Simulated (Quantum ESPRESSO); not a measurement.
# Band extrema and thermoelectric coefficients of SiO2, part 5 of 7

Wanted: the gap, valleys, effective masses and constant-relaxation-time transport of SiO2.

Quantum ESPRESSO 7.5; DFT PBEsol, scalar-relativistic, plane waves, GBRV ultrasoft pseudopotentials.

So far, gap on the ground-state mesh (eV): step 2 (a first look on a coarse mesh) 5.63; step 3 (relaxing cell and atoms, occupations fixed, SCF threshold …) 5.59. The relaxed cell has a = 5.028, c = 7.002 Å (conventional setting).

## Step 6: Bands along a path

The levels are followed along a path through the zone.

A path through the symmetry points, for the eye.

File bands.in:

```
&control
  verbosity = 'high'
   calculation = 'bands'
   prefix = 'x'
   outdir = './tmp'
   pseudo_dir = './pseudo'
/
&system
  nbnd = 50
   ibrav = 0
   nat = 12
   ntyp = 2
   ecutwfc = 45.0
   ecutrho = 270.0
   occupations = 'fixed'
/
&electrons
  diago_full_acc = .true.
  diago_thr_init = 1.0d-9
   conv_thr = 1.0d-12
   mixing_beta = 0.7
   electron_maxstep = 100
/
ATOMIC_SPECIES
 Si     28.0850  Si.upf
 O      15.9990  O.upf
CELL_PARAMETERS angstrom
     5.028090426    0.000000000    0.000000000
     0.000000000    5.028090426    0.000000000
     0.000000000    0.000000000    7.002093355
ATOMIC_POSITIONS crystal
 Si     0.798537069   0.798537069   0.500000000
 Si     0.701462931   0.298537069   0.250000000
 Si     0.201462931   0.201462931   0.000000000
 Si     0.298537069   0.701462931   0.750000000
 O      0.260611201   0.397178757   0.821159965
 O      0.102821243   0.760611201   0.571159965
 O      0.739388799   0.602821243   0.321159965
 O      0.897178757   0.239388799   0.071159965
 O      0.760611201   0.102821243   0.428840035
 O      0.602821243   0.739388799   0.678840035
 O      0.239388799   0.897178757   0.928840035
 O      0.397178757   0.260611201   0.178840035
K_POINTS crystal
 75
   0.000000000  0.000000000  0.000000000 1
   0.000000000  0.062500000  0.000000000 1
   0.000000000  0.125000000  0.000000000 1
   0.000000000  0.187500000  0.000000000 1
   0.000000000  0.250000000  0.000000000 1
   0.000000000  0.312500000  0.000000000 1
   0.000000000  0.375000000  0.000000000 1
   0.000000000  0.437500000  0.000000000 1
      [... 67 more points cut here ...]
```

Started as:

```
$ OMP_NUM_THREADS=1 mpirun -n 4 pw.x -nk 4 -in bands.in > bands.out
```

What it wrote:

```text
[banner, memory and clock lines left out]
Program PWSCF v.7.5

     Atomic positions and unit cell read from directory:
     ./tmp/x.save/

     Message from routine setup:
     using ibrav=0 with symmetry is DISCOURAGED, use correct ibrav instead

     G-vector sticks info

     bravais-lattice index     =            0
     lattice parameter (alat)  =       9.5017  a.u.
     unit-cell volume          =    1194.6224 (a.u.)^3
     number of atoms/cell      =           12
     number of atomic types    =            2
     number of electrons       =        64.00
     number of Kohn-Sham states=           50
     kinetic-energy cutoff     =      45.0000  Ry
     charge density cutoff     =     270.0000  Ry
     Exchange-correlation= SLA  PW   PSX  PSC
                           (   1   4  10   8   0   0   0)

     celldm(1)=   9.501714  celldm(2)=   0.000000  celldm(3)=   0.000000
     celldm(4)=   0.000000  celldm(5)=   0.000000  celldm(6)=   0.000000

     crystal axes: (cart. coord. in units of alat)
               a(1) = (   1.000000   0.000000   0.000000 )
               a(2) = (   0.000000   1.000000   0.000000 )
               a(3) = (   0.000000   0.000000   1.392595 )

     reciprocal axes: (cart. coord. in units 2 pi/alat)
               b(1) = (  1.000000  0.000000  0.000000 )
               b(2) = (  0.000000  1.000000  0.000000 )
               b(3) = (  0.000000  0.000000  0.718084 )

     PseudoPot. # 1 for Si read from file:
     ./pseudo/Si.upf
     Pseudo is Ultrasoft + core correction, Zval =  4.0
     Using radial grid of  899 points,  6 beta functions with:
                l(1) =   0
                l(2) =   0
                l(3) =   1
                l(4) =   1
                l(5) =   2
                l(6) =   2
     Q(r) pseudized with  8 coefficients,  rinner =    0.900   0.900   0.900
                                                       0.900   0.900

     PseudoPot. # 2 for O  read from file:
     ./pseudo/O.upf
     Pseudo is Ultrasoft + core correction, Zval =  6.0
     Using radial grid of  737 points,  5 beta functions with:
                l(1) =   0
                l(2) =   0
                l(3) =   1
                l(4) =   1
                l(5) =   2
     Q(r) pseudized with  8 coefficients,  rinner =    0.900   0.900   0.900
                                                       0.900   0.900

     atomic species   valence    mass     pseudopotential
     Si                4.00    28.08500     Si( 1.00)
     O                 6.00    15.99900     O ( 1.00)

      8 Sym. Ops. (no inversion) found ( 6 have fractional translation)

   Cartesian axes

     site n.     atom                  positions (alat units)
         1        Si     tau(   1) = (   0.7985371   0.7985371   0.6962975  )
         2        Si     tau(   2) = (   0.7014629   0.2985371   0.3481487  )
         3        Si     tau(   3) = (   0.2014629   0.2014629   0.0000000  )
         4        Si     tau(   4) = (   0.2985371   0.7014629   1.0444462  )
         5        O      tau(   5) = (   0.2606112   0.3971788   1.1435432  )
         6        O      tau(   6) = (   0.1028212   0.7606112   0.7953945  )
         7        O      tau(   7) = (   0.7393888   0.6028212   0.4472457  )
         8        O      tau(   8) = (   0.8971788   0.2393888   0.0990970  )
         9        O      tau(   9) = (   0.7606112   0.1028212   0.5972005  )
        10        O      tau(  10) = (   0.6028212   0.7393888   0.9453492  )
        11        O      tau(  11) = (   0.2393888   0.8971788   1.2934979  )
        12        O      tau(  12) = (   0.3971788   0.2606112   0.2490517  )

   Crystallographic axes

     site n.     atom                  positions (cryst. coord.)
         1        Si     tau(   1) = (  0.7985371  0.7985371  0.5000000  )
         2        Si     tau(   2) = (  0.7014629  0.2985371  0.2500000  )
         3        Si     tau(   3) = (  0.2014629  0.2014629  0.0000000  )
         4        Si     tau(   4) = (  0.2985371  0.7014629  0.7500000  )
         5        O      tau(   5) = (  0.2606112  0.3971788  0.8211600  )
         6        O      tau(   6) = (  0.1028212  0.7606112  0.5711600  )
         7        O      tau(   7) = (  0.7393888  0.6028212  0.3211600  )
         8        O      tau(   8) = (  0.8971788  0.2393888  0.0711600  )
         9        O      tau(   9) = (  0.7606112  0.1028212  0.4288400  )
        10        O      tau(  10) = (  0.6028212  0.7393888  0.6788400  )
        11        O      tau(  11) = (  0.2393888  0.8971788  0.9288400  )
        12        O      tau(  12) = (  0.3971788  0.2606112  0.1788400  )

     number of k points=    75
                       cart. coord. in units 2pi/alat
        k(    1) = (   0.0000000   0.0000000   0.0000000), wk =   0.0266667
        k(    2) = (   0.0000000   0.0625000   0.0000000), wk =   0.0266667
        k(    3) = (   0.0000000   0.1250000   0.0000000), wk =   0.0266667
        k(    4) = (   0.0000000   0.1875000   0.0000000), wk =   0.0266667
        k(    5) = (   0.0000000   0.2500000   0.0000000), wk =   0.0266667
        k(    6) = (   0.0000000   0.3125000   0.0000000), wk =   0.0266667
        [...]

                       cryst. coord.
        k(    1) = (   0.0000000   0.0000000   0.0000000), wk =   0.0266667
        k(    2) = (   0.0000000   0.0625000   0.0000000), wk =   0.0266667
        k(    3) = (   0.0000000   0.1250000   0.0000000), wk =   0.0266667
        k(    4) = (   0.0000000   0.1875000   0.0000000), wk =   0.0266667
        k(    5) = (   0.0000000   0.2500000   0.0000000), wk =   0.0266667
        k(    6) = (   0.0000000   0.3125000   0.0000000), wk =   0.0266667
        [...]

     Dense  grid:    89561 G-vectors     FFT dimensions: (  50,  50,  72)

     Smooth grid:    48729 G-vectors     FFT dimensions: (  48,  48,  60)

     Dynamical RAM for                 wfc:       4.65 MB

     Dynamical RAM for     wfc (w. buffer):       4.65 MB

     Dynamical RAM for           str. fact:       2.73 MB

     Dynamical RAM for           local pot:       0.00 MB

     Dynamical RAM for          nlocal pot:      16.35 MB

     Dynamical RAM for                qrad:       2.64 MB

     Dynamical RAM for          rho,v,vnew:       8.22 MB

     Dynamical RAM for           G-vectors:       5.50 MB

     Dynamical RAM for          h,s,v(r/c):       0.46 MB

     Dynamical RAM for          <psi|beta>:       0.13 MB

     Dynamical RAM for                 psi:       9.29 MB

     Dynamical RAM for                hpsi:       9.29 MB

     Dynamical RAM for                spsi:       9.29 MB

     Dynamical RAM for      wfcinit/wfcrot:       9.35 MB

     Dynamical RAM for           addusdens:      67.30 MB

     Check: negative core charge=   -0.000002

     The potential is recalculated from file :
     ./tmp/x.save/charge-density

     Starting wfcs are   48 randomized atomic wfcs +    2 random wfcs

     Band Structure Calculation
     Davidson diagonalization with overlap

     Computing kpt #:     1  of    19 on this pool

     Computing kpt #:     2  of    19 on this pool

     Computing kpt #:     3  of    19 on this pool

     Computing kpt #:     4  of    19 on this pool

     Computing kpt #:     5  of    19 on this pool

     Computing kpt #:     6  of    19 on this pool

     Computing kpt #:     7  of    19 on this pool

     Computing kpt #:     8  of    19 on this pool

     Computing kpt #:     9  of    19 on this pool

     Computing kpt #:    10  of    19 on this pool

     Computing kpt #:    11  of    19 on this pool

     Computing kpt #:    12  of    19 on this pool

     Computing kpt #:    13  of    19 on this pool

     Computing kpt #:    14  of    19 on this pool

     Computing kpt #:    15  of    19 on this pool

     Computing kpt #:    16  of    19 on this pool

     Computing kpt #:    17  of    19 on this pool

     Computing kpt #:    18  of    19 on this pool

     Computing kpt #:    19  of    19 on this pool

     ethr =  1.00E-09,  avg # of iterations = 49.7

     End of band structure calculation

          k = 0.0000 0.0000 0.0000 (  6081 PWs)   bands (ev):

   -18.2142 -17.3200 -17.3200 -16.1557 -16.1184 -16.1160 -16.1022 -16.1022
    -8.4500  -6.3279  -6.3279  -4.7047  -4.6058  -4.6058  -4.1176  -3.9626
    -1.8616  -1.8505  -1.8505  -1.2962  -1.2177  -0.9435  -0.7411  -0.6897
    -0.6897  -0.2275  -0.2275  -0.1555   0.3907   0.7816   0.7816   1.0715
     6.6570   9.7411   9.7411  10.0716  10.0716  10.5062  10.7980  11.9641
    11.9931  11.9931  12.1872  12.3058  12.6050  13.1290  13.1290  13.5437
    13.5437  13.8815

          k = 0.0000 0.0625 0.0000 (  6087 PWs)   bands (ev):

   -18.2061 -17.3285 -17.3104 -16.1563 -16.1238 -16.1168 -16.1127 -16.1023
    -8.4283  -6.3498  -6.3047  -4.6945  -4.6164  -4.5989  -4.1199  -3.9650
    -1.9272  -1.8430  -1.7974  -1.2806  -1.2196  -0.9355  -0.7430  -0.7239
    -0.6861  -0.2675  -0.2116  -0.1235   0.3785   0.7675   0.7779   1.0593
     6.6998   9.7510   9.7568  10.0614  10.0749  10.5339  10.8093  11.6730
    11.9871  12.1570  12.1927  12.3113  12.6883  13.0583  13.1484  13.4554
    13.6097  13.9386

          k = 0.0000 0.1250 0.0000 (  6085 PWs)   bands (ev):

   -18.1819 -17.3536 -17.2815 -16.1620 -16.1579 -16.1245 -16.1155 -16.1026
    -8.3646  -6.4140  -6.2366  -4.6656  -4.6480  -4.5775  -4.1279  -3.9718
    -2.0015  -1.8217  -1.7503  -1.2477  -1.2245  -0.9147  -0.8215  -0.7391
    -0.6745  -0.3313  -0.1660  -0.0922   0.3501   0.7274   0.7669   1.0236
[...]
13.7750  13.9904

          k = 0.0000 0.1875 0.0000 (  6094 PWs)   bands (ev):

[...]
7.0215   9.8196   9.8629  10.0795  10.0845  10.6845  10.8654  10.9786
    11.8809  12.1369  12.1408  12.4363  12.6551  13.1246  13.2361  13.2999
    13.9799  14.0084

     [... levels at further points cut ...]
          k = 0.5000 0.5000 0.3590 (  6120 PWs)   bands (ev):

   -17.2886 -17.2886 -17.2886 -17.2886 -16.1722 -16.1722 -16.1722 -16.1722
    -6.3586  -6.3586  -6.3586  -6.3586  -3.9955  -3.9955  -3.9955  -3.9955
    -1.8929  -1.8929  -1.8929  -1.8929  -1.1579  -1.1579  -1.1579  -1.1579
    -0.2721  -0.2721  -0.2721  -0.2721   0.4428   0.4428   0.4428   0.4428
    10.1436  10.1436  10.1436  10.1436  10.7027  10.7027  10.7027  10.7027
    11.2111  11.2111  11.2111  11.2111  13.7577  13.7577  13.7577  13.7577
    14.0304  14.0304

     XML data file, pseudopotentials, collected wavefunctions
```

Elapsed: 2.1 min, on 4 MPI ranks of Arm Neoverse V1, shared host; peak memory 0.13 GiB; 8.4 min of CPU time.

The electronic bands at the labelled points (eV, zero at the Fermi or highest occupied level of the dense run; v1 is the highest filled band, c1 the lowest empty one):

| point | v4 | v3 | v2 | v1 | c1 | c2 | c3 | c4 |
| --- | --- | --- | --- | --- | --- | --- | --- | --- |
| Γ | -0.68 | -0.29 | -0.29 | 0.00 | 5.59 | 8.67 | 8.67 | 9.00 |
| halfway | -0.74 | -0.48 | -0.35 | -0.18 | 6.21 | 8.77 | 8.88 | 8.97 |
| X | -0.65 | -0.65 | -0.48 | -0.48 | 7.59 | 7.59 | 9.12 | 9.12 |
| halfway | -0.65 | -0.65 | -0.55 | -0.55 | 7.96 | 7.96 | 8.91 | 8.91 |
| M | -0.59 | -0.59 | -0.55 | -0.55 | 8.56 | 8.56 | 8.66 | 8.66 |
| halfway | -0.87 | -0.58 | -0.48 | -0.29 | 6.76 | 8.68 | 8.87 | 9.04 |
| Γ | -0.68 | -0.29 | -0.29 | 0.00 | 5.59 | 8.67 | 8.67 | 9.00 |
| halfway | -0.64 | -0.48 | -0.32 | -0.11 | 5.93 | 7.92 | 8.80 | 9.13 |
| Z | -0.53 | -0.53 | -0.39 | -0.39 | 6.81 | 6.81 | 9.26 | 9.26 |
| halfway | -0.76 | -0.76 | -0.26 | -0.26 | 7.21 | 7.21 | 9.14 | 9.14 |
| R | -0.93 | -0.93 | -0.18 | -0.18 | 7.84 | 7.84 | 8.85 | 8.85 |
| halfway | -0.90 | -0.90 | -0.29 | -0.29 | 8.26 | 8.26 | 9.00 | 9.00 |
| A | -0.63 | -0.63 | -0.63 | -0.63 | 9.07 | 9.07 | 9.07 | 9.07 |
| halfway | -0.81 | -0.81 | -0.28 | -0.28 | 7.61 | 7.61 | 9.27 | 9.27 |
| Z | -0.53 | -0.53 | -0.39 | -0.39 | 6.81 | 6.81 | 9.26 | 9.26 |
| jump to X | -0.65 | -0.65 | -0.48 | -0.48 | 7.59 | 7.59 | 9.12 | 9.12 |
| halfway | -0.85 | -0.85 | -0.28 | -0.28 | 7.70 | 7.70 | 9.01 | 9.01 |
| R | -0.93 | -0.93 | -0.18 | -0.18 | 7.84 | 7.84 | 8.85 | 8.85 |
| jump to M | -0.59 | -0.59 | -0.55 | -0.55 | 8.56 | 8.56 | 8.66 | 8.66 |
| halfway | -0.62 | -0.62 | -0.58 | -0.58 | 8.73 | 8.73 | 8.84 | 8.84 |
| A | -0.63 | -0.63 | -0.63 | -0.63 | 9.07 | 9.07 | 9.07 | 9.07 |

On this path the gap is direct, 5.59 eV, with the valence top at Γ and the conduction bottom at Γ.

(Continued in part 6 of 7.)

[Launcher and loader lines and one remark on files are left out of these logs.]

[Logs are printed without paths, hosts, clocks, repeated set-up lines and the standing remarks that a program may print on its own settings, such as how far it seeks lower states.]

[Hosts, paths, dates, database ids (printed as entryN), source tags and the programs' standing remarks are cut or masked in the printed files.]
